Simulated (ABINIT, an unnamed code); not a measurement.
# ScGa3 (Pm-3m): phonons and their coupling to the electrons, part 3 of 6

Wanted: the coupling constant λ of ScGa3 (Pm-3m) at ambient pressure.

ABINIT 10.8.3; DFT PBEsol, scalar-relativistic, plane waves, PseudoDojo norm-conserving pseudopotentials.

So far. Step 4 (Ground state): The cell stands at -1.8 GPa: the relaxation ran with a smoothed and higher cutoff, and the difference is a stress of the finite basis. Step 5 (Zone-centre response): The acoustic modes at Γ come out as far as 4.4 cm⁻¹ from zero, where they should vanish, a small numerical error. The relaxed cell has a = 4.054 Å (conventional setting).

## Step 7: Interpolated phonon bands

anaddb transforms the dynamical matrices to force constants and back along the path; points of the mesh come back as solved, but for the sum rule and, in polar crystals, the LO-TO term at Γ; the rest is interpolation.

The input, anaddb.abi:

```
ddb_filepath "all_DDB"
output_file "anaddb.abo"
outdata_prefix "anaddb"
ifcflag 1
ngqpt 2 2 2
nqshft 1
q1shft 0.0 0.0 0.0
asr 1
chneut 0
dipdip 0
dipquad 0
quadquad 0
enunit 0
eivec 0
nph1l 62
qph1l 
    0.0 0.0 0.0 1.0
    0.0 0.05 0.0 1.0
    0.0 0.1 0.0 1.0
    0.0 0.15 0.0 1.0
    0.0 0.2 0.0 1.0
    0.0 0.25 0.0 1.0
    0.0 0.3 0.0 1.0
    0.0 0.35 0.0 1.0
    0.0 0.4 0.0 1.0
    0.0 0.45 0.0 1.0
    0.0 0.5 0.0 1.0
    0.05 0.5 0.0 1.0
    0.1 0.5 0.0 1.0
    0.15 0.5 0.0 1.0
    0.2 0.5 0.0 1.0
    0.25 0.5 0.0 1.0
    0.3 0.5 0.0 1.0
    0.35 0.5 0.0 1.0
    0.4 0.5 0.0 1.0
    0.45 0.5 0.0 1.0
    0.5 0.5 0.0 1.0
    0.45 0.45 0.0 1.0
    0.4 0.4 0.0 1.0
    0.35 0.35 0.0 1.0
    0.3 0.3 0.0 1.0
    0.25 0.25 0.0 1.0
    0.2 0.2 0.0 1.0
    0.15 0.15 0.0 1.0
    0.1 0.1 0.0 1.0
    0.05 0.05 0.0 1.0
    0.0 0.0 0.0 1.0
    0.05 0.05 0.05 1.0
    0.1 0.1 0.1 1.0
    0.15 0.15 0.15 1.0
    0.2 0.2 0.2 1.0
    0.25 0.25 0.25 1.0
    0.3 0.3 0.3 1.0
    0.35 0.35 0.35 1.0
    0.4 0.4 0.4 1.0
    0.45 0.45 0.45 1.0
    0.5 0.5 0.5 1.0
    0.45 0.5 0.45 1.0
    0.4 0.5 0.4 1.0
    0.35 0.5 0.35 1.0
    0.3 0.5 0.3 1.0
    0.25 0.5 0.25 1.0
    0.2 0.5 0.2 1.0
    0.15 0.5 0.15 1.0
    0.1 0.5 0.1 1.0
    0.05 0.5 0.05 1.0
    0.0 0.5 0.0 1.0
    0.5 0.5 0.5 1.0
    0.5 0.5 0.45 1.0
    0.5 0.5 0.4 1.0
    0.5 0.5 0.35 1.0
    0.5 0.5 0.3 1.0
    0.5 0.5 0.25 1.0
    0.5 0.5 0.2 1.0
    0.5 0.5 0.15 1.0
    0.5 0.5 0.1 1.0
    0.5 0.5 0.05 1.0
    0.5 0.5 0.0 1.0
```

The input, mrgddb.in:

```
all_DDB
merged
4
dfpt_gammao_DDB
dfpt_qo_DS1_DDB
dfpt_qo_DS2_DDB
dfpt_qo_DS3_DDB
```

The run is started by

```sh
mrgddb < mrgddb.in > mrgddb.log
OMP_NUM_THREADS=1 anaddb anaddb.abi > anaddb.log
```

Numbers of over 12 decimals in the logs are rounded to 6 here.

anaddb.abo, the main output file:

```text
[banners, grids, parts of the stress and lines that vanish by symmetry left out]
-outvars_anaddb: echo values of input variables ----------------------

 Flags :
[...]
Phonon wavevector (reduced coordinates) :  0.00000  0.00000  0.00000
 Phonon energies in Hartree :
[...]
Phonon frequencies in cm-1    :
-  0.000000E+00  0.000000E+00  0.000000E+00  1.341050E+02  1.341050E+02
-  1.341050E+02  1.346385E+02  1.346385E+02  1.346385E+02  2.550659E+02
-  2.550659E+02  2.550659E+02
[...]
Phonon wavevector (reduced coordinates) :  0.00000  0.05000  0.00000
 Phonon energies in Hartree :
[...]
Phonon frequencies in cm-1    :
-  1.182402E+01  1.182402E+01  1.870249E+01  1.339681E+02  1.339681E+02
-  1.345663E+02  1.349076E+02  1.350249E+02  1.350249E+02  2.543771E+02
-  2.547760E+02  2.547760E+02
[...]
Phonon wavevector (reduced coordinates) :  0.00000  0.10000  0.00000
 Phonon energies in Hartree :
[...]
Phonon frequencies in cm-1    :
-  2.352903E+01  2.352903E+01  3.719442E+01  1.331085E+02  1.331085E+02
-  1.356983E+02  1.358960E+02  1.365805E+02  1.365805E+02  2.523238E+02
-  2.539228E+02  2.539228E+02
[...]
Phonon wavevector (reduced coordinates) :  0.00000  0.15000  0.00000
 Phonon energies in Hartree :
[...]
Phonon frequencies in cm-1    :
-  3.499860E+01  3.499860E+01  5.525058E+01  1.315877E+02  1.315877E+02
-  1.369687E+02  1.379415E+02  1.390922E+02  1.390922E+02  2.489468E+02
-  2.525564E+02  2.525564E+02
[...]
Phonon wavevector (reduced coordinates) :  0.00000  0.20000  0.00000
 Phonon energies in Hartree :
[...]
Phonon frequencies in cm-1    :
-  4.612124E+01  4.612124E+01  7.260724E+01  1.294192E+02  1.294192E+02
-  1.386736E+02  1.404766E+02  1.423097E+02  1.423097E+02  2.443197E+02
-  2.507630E+02  2.507630E+02
[...]
Phonon wavevector (reduced coordinates) :  0.00000  0.25000  0.00000
 Phonon energies in Hartree :
[...]
Phonon frequencies in cm-1    :
-  5.679236E+01  5.679236E+01  8.891362E+01  1.265841E+02  1.265841E+02
-  1.408103E+02  1.432344E+02  1.459486E+02  1.459486E+02  2.385624E+02
-  2.486695E+02  2.486695E+02
  Phonon wavevector (reduced coordinates) :  0.00000  0.30000  0.00000
 Phonon energies in Hartree :
[...]
Phonon frequencies in cm-1    :
-  6.691502E+01  6.691502E+01  1.036304E+02  1.230606E+02  1.230606E+02
-  1.435025E+02  1.459400E+02  1.496814E+02  1.496814E+02  2.318703E+02
-  2.464471E+02  2.464471E+02
  Phonon wavevector (reduced coordinates) :  0.00000  0.35000  0.00000
 Phonon energies in Hartree :
[...]
Phonon frequencies in cm-1    :
[...]
-  2.443119E+02  2.443119E+02
  Phonon wavevector (reduced coordinates) :  0.00000  0.40000  0.00000
 Phonon energies in Hartree :
[...]
Phonon frequencies in cm-1    :
[...]
-  2.425137E+02  2.425137E+02
  Phonon wavevector (reduced coordinates) :  0.00000  0.45000  0.00000
 Phonon energies in Hartree :
[...]
Phonon frequencies in cm-1    :
[...]
-  2.413033E+02  2.413033E+02
  Phonon wavevector (reduced coordinates) :  0.00000  0.50000  0.00000
 Phonon energies in Hartree :
[...]
Phonon frequencies in cm-1    :
[...]
-  2.408751E+02  2.408751E+02
  Phonon wavevector (reduced coordinates) :  0.05000  0.50000  0.00000
 Phonon energies in Hartree :
[...]
Phonon frequencies in cm-1    :
[...]
-  2.405050E+02  2.409012E+02
  Phonon wavevector (reduced coordinates) :  0.10000  0.50000  0.00000
 Phonon energies in Hartree :
[...]
Phonon frequencies in cm-1    :
[...]
-  2.394104E+02  2.409670E+02
  Phonon wavevector (reduced coordinates) :  0.15000  0.50000  0.00000
 Phonon energies in Hartree :
[...]
Phonon frequencies in cm-1    :
[...]
-  2.376393E+02  2.410387E+02
[...]
-  2.481187E+02  2.481187E+02
  Phonon wavevector (reduced coordinates) :  0.25000  0.25000  0.25000
 Phonon energies in Hartree :
[...]
Phonon frequencies in cm-1    :
[...]
-  1.387147E+02  1.440250E+02  1.440250E+02  1.746932E+02  2.193137E+02
-  2.480679E+02  2.480679E+02
  Phonon wavevector (reduced coordinates) :  0.30000  0.30000  0.30000
 Phonon energies in Hartree :
[...]
Phonon frequencies in cm-1    :
-  8.324577E+01  8.324577E+01  1.176827E+02  1.176827E+02  1.293525E+02
-  1.408199E+02  1.408199E+02  1.484073E+02  1.713180E+02  2.251664E+02
-  2.498233E+02  2.498233E+02
  Phonon wavevector (reduced coordinates) :  0.35000  0.35000  0.35000
 Phonon energies in Hartree :
[...]
Phonon frequencies in cm-1    :
-  7.952082E+01  7.952082E+01  1.182458E+02  1.182458E+02  1.278051E+02
-  1.355560E+02  1.355560E+02  1.483606E+02  1.651229E+02  2.375448E+02
-  2.526712E+02  2.526712E+02
  Phonon wavevector (reduced coordinates) :  0.40000  0.40000  0.40000
 Phonon energies in Hartree :
[...]
Phonon frequencies in cm-1    :
-  7.048890E+01  7.048890E+01  1.209334E+02  1.209334E+02  1.260836E+02
[...]
-  2.555751E+02  2.555751E+02
  Phonon wavevector (reduced coordinates) :  0.45000  0.45000  0.45000
 Phonon energies in Hartree :
[...]
Phonon frequencies in cm-1    :
[...]
-  2.576673E+02  2.576673E+02
  Phonon wavevector (reduced coordinates) :  0.50000  0.50000  0.50000
 Phonon energies in Hartree :
[...]
Phonon frequencies in cm-1    :
[...]
Phonon wavevector (reduced coordinates) :  0.50000  0.50000  0.05000
 Phonon energies in Hartree :
[...]
Phonon frequencies in cm-1    :
[...]
-  2.407625E+02  2.407625E+02
  Phonon wavevector (reduced coordinates) :  0.50000  0.50000  0.00000
 Phonon energies in Hartree :
[...]
Phonon frequencies in cm-1    :
-  8.267575E+01  1.199193E+02  1.253304E+02  1.260209E+02  1.260209E+02
-  1.432559E+02  1.432559E+02  1.465145E+02  1.840076E+02  2.211750E+02
-  2.402507E+02  2.402507E+02
-
```

Read from the output:

```yaml
lowest_frequency_on_the_path: 0 cm⁻¹
```

Anaddb. Phonon branches along the path, in cm⁻¹:

```tsv
point	branch 1	branch 2	branch 3	branch 4	branch 9	branch 10	branch 11	branch 12
Γ	0	0	0	134	135	255	255	255
halfway	57	57	89	127	146	239	249	249
X	98	98	104	104	159	209	241	241
halfway	91	108	109	123	172	227	232	241
M	83	120	125	126	184	221	240	240
halfway	64	80	120	122	164	232	242	246
Γ	0	0	0	134	135	255	255	255
halfway	78	78	121	121	175	219	248	248
R	58	58	124	124	169	258	258	258
halfway	88	93	115	121	165	233	239	250
X	98	98	104	104	159	209	241	241
jump to R	58	58	124	124	169	258	258	258
halfway	72	90	122	125	163	245	250	250
M	83	120	125	126	184	221	240	240
```

All branches are real along the path.

## Step 8: Sums over the zone

Sums over the zone need many more wavevectors than were solved, so the interpolation is sampled on a dense mesh.

The input, anaddb.abi:

```
ddb_filepath "all_DDB"
output_file "anaddb.abo"
outdata_prefix "anaddb"
ifcflag 1
ngqpt 2 2 2
nqshft 1
q1shft 0.0 0.0 0.0
asr 1
chneut 0
dipdip 0
dipquad 0
quadquad 0
prtdos 2
ng2qpt 11 11 11
dosdeltae 4.5563e-06
ntemper 11
temperinc 100.0
tempermin 0.0
```

The run is started by

```sh
OMP_NUM_THREADS=1 anaddb anaddb.abi > anaddb.log
```

anaddb.abo, the main output file:

```text
-outvars_anaddb: echo values of input variables ----------------------

 Flags :
     ifcflag         1
 Miscellaneous information :
         asr         1
      chneut         0
 Interatomic Force Constants Inputs :
      dipdip         0
     dipquad         0
    quadquad         0
      ifcana         0
      ifcout         0
 Description of grid 1 :
        brav         1
       ngqpt         2         2         2
      nqshft         1
      q1shft
                     0.00000000E+00  0.00000000E+00  0.00000000E+00
 Phonon DOS information :
   dosdeltae  4.55630000E-06
    dossmear  4.55633525E-06
 Description of grid 2 (Fourier interp. or BZ sampling):
      ng2qpt        11        11        11
      ngrids         4
      q2shft         0.00000000E+00  0.00000000E+00  0.00000000E+00

================================================================================

 read the DDB information and perform some checks

  ==== Info on the Cryst% object ====
 Real(R)+Recip(G) space primitive vectors, cartesian coordinates (Bohr,Bohr^-1):
 R(1)=  7.6601176  0.0000000  0.0000000  G(1)=  0.1305463  0.0000000  0.0000000
 R(2)=  0.0000000  7.6601176  0.0000000  G(2)=  0.0000000  0.1305463  0.0000000
 R(3)=  0.0000000  0.0000000  7.6601176  G(3)=  0.0000000  0.0000000  0.1305463
 Unit cell volume ucvol=  4.4947580E+02 bohr^3
 Angles (23,13,12)=  9.00000000E+01  9.00000000E+01  9.00000000E+01 degrees
 Time-reversal symmetry is present
 Reduced atomic positions [iatom, xred, symbol]:
    1)    0.0000000  0.0000000  0.0000000  Sc
    2)    0.0000000  0.5000000  0.5000000  Ga
    3)    0.5000000  0.0000000  0.5000000  Ga
    4)    0.5000000  0.5000000  0.0000000  Ga

 DDB file with 4 blocks has been read.

================================================================================

 Calculation of the interatomic forces

       Homogeneous q point set in the B.Z.
 Grid q points  :        8
  1)   0.00000000E+00  0.00000000E+00  0.00000000E+00
  2)   5.00000000E-01  0.00000000E+00  0.00000000E+00
  3)   0.00000000E+00  5.00000000E-01  0.00000000E+00
  4)   5.00000000E-01  5.00000000E-01  0.00000000E+00
  5)   0.00000000E+00  0.00000000E+00  5.00000000E-01
  6)   5.00000000E-01  0.00000000E+00  5.00000000E-01
  7)   0.00000000E+00  5.00000000E-01  5.00000000E-01
  8)   5.00000000E-01  5.00000000E-01  5.00000000E-01

 The interatomic forces have been obtained

================================================================================

 Calculation of phonon density of states

 Average speed of sound partial sums:     0.1504492813E-02 (at units)
-                                   =           3.2914 [km/s]

 Debye frequency from partial sums:     0.7655466686E-03 (Ha)
-                                 =     0.5037055106E+01 (THz)
-Debye temperature from partial sums:     0.2417405183E+03 (K)

 Average speed of sound:     0.1481151655E-02 (at units)
-                      =           3.2403 [km/s]

 Debye frequency from DOS:     0.7536697451E-03 (Ha)
-                        =     0.4958908703E+01 (THz)
-Debye temperature from DOS:     0.2379900825E+03 (K)

-
```

This step gave:

* share of modes beyond 3i cm⁻¹ on the dense interpolated mesh: 0
* zero-point energy per atom: 28.57 meV
* heat capacity at 300 K: 23.72 J/(mol atoms K)
* vibrational entropy at 300 K: 34.91 J/(mol atoms K)

The phonon density of states has structure finer than the step of the table below, so its rows give means over 10 cm⁻¹, whole bins alone (the curve runs from -30 to 288 cm⁻¹). Peaks (cm⁻¹: height): 84.0: 0.0872, 116.0: 0.119, 130.0: 0.204, 138.0: 0.175, 166.0: 0.0659, 228.0: 0.0993, 246.0: 0.167.

Tetrahedra. The phonon density of states by wavenumber; means over each step:

wavenumber (cm⁻¹), phonon density of states (1/cm⁻¹/cell) and a bar:
```
        0      0.000 
       10      0.000 
       20      0.001 
       30      0.002 
       40      0.004 #
       50      0.007 #
       60      0.012 ##
       70      0.025 #####
       80      0.059 ###########
       90      0.055 ##########
      100      0.029 #####
      110      0.056 ##########
      120      0.106 ###################
      130      0.165 ##############################
      140      0.148 ###########################
      150      0.120 ######################
      160      0.042 ########
      170      0.058 ###########
      180      0.009 ##
      190      0.000 
      200      0.000 
      210      0.001 
      220      0.022 ####
      230      0.061 ###########
      240      0.102 ###################
      250      0.106 ###################
      260      0.006 #
      270      0.000
```

Harmonic thermodynamic functions per atom, summed over the density of states scaled to three modes an atom; melting is ignored. Thermodynamic functions:

```tsv
T (K)	F_vib (meV/atom)	S (J/mol-atom/K)	C_V (J/mol-atom/K)
0	28.57	0	0
50	28.14	3.154	7.622
100	24.32	11.69	16.82
200	4.53	25.54	22.34
300	-27.08	34.91	23.72
400	-66.99	41.81	24.24
500	-113.2	47.26	24.49
600	-164.6	51.73	24.63
700	-220.2	55.54	24.71
800	-279.6	58.84	24.77
900	-342.1	61.76	24.8
1000	-407.5	64.37	24.83
```

At 300 K the heat capacity has reached 95 % of the Dulong-Petit value.

## Step 9: Levels on a dense mesh

The coupling is a sum over pairs of states at the Fermi level and needs a much denser mesh than the density does.

The input, nscf.abi:

```
# bands on a dense mesh
iscf -2
getden_filepath "gso_DEN"
tolwfr 1.0d-16
nbdbuf 3
prtwf 1

# basis, mesh and filling
ecut 36.0
ngkpt 12 12 12
nshiftk 1
shiftk 0.0 0.0 0.0
istwfk *1
occopt 7
tsmear 0.01
nband 35
nstep 100
diemac 1000000.0
prtebands 0
prtgsr 0

# cell and atoms
acell 7.660117589 7.660117589 7.660117589
rprim 
    1.0 0.0 0.0
    0.0 1.0 0.0
    0.0 0.0 1.0
ntypat 2
znucl 21 31
natom 4
typat 1 2 2 2
xred 
    0.0 0.0 0.0
    0.0 0.5 0.5
    0.5 0.0 0.5
    0.5 0.5 0.0
pp_dirpath "./pseudo"
pseudos "Sc.upf, Ga.upf"
```

The run is started by

```sh
OMP_NUM_THREADS=1 mpirun -n 16 abinit nscf.abi > nscf.log
```

nscf.abo, the main output file:

```text
[banners, grids, parts of the stress and lines that vanish by symmetry left out]
- input  file    -> nscf.abi
- output file    -> nscf.abo
- root for input  files -> nscfi
[...]
Symmetries : space group Pm -3 m (#221); Bravais cP (primitive cubic)
[...]
mpw =        4697          nfft =       91125          nkpt =          84
[...]
== DATASET  1 ==================================================================
[...]
cutoff_energies: {ecut:  36.0, pawecutdg:  -1.0, }
[...]
-outvars: echo values of variables after computation
            acell      7.6601175890E+00  7.6601175890E+00  7.6601175890E+00 Bohr
================================================================================
```

(Part 3 of 6 ends here.)

[Host names and launcher messages were left out of these logs when they were recorded.]

[Logs are printed without paths, hosts, clocks, repeated set-up lines and the standing remarks that a program may print on its own settings, such as how far it seeks lower states.]

[Hosts, paths, dates, database ids (printed as entryN), source tags and the programs' standing remarks are cut or masked in the printed files.]
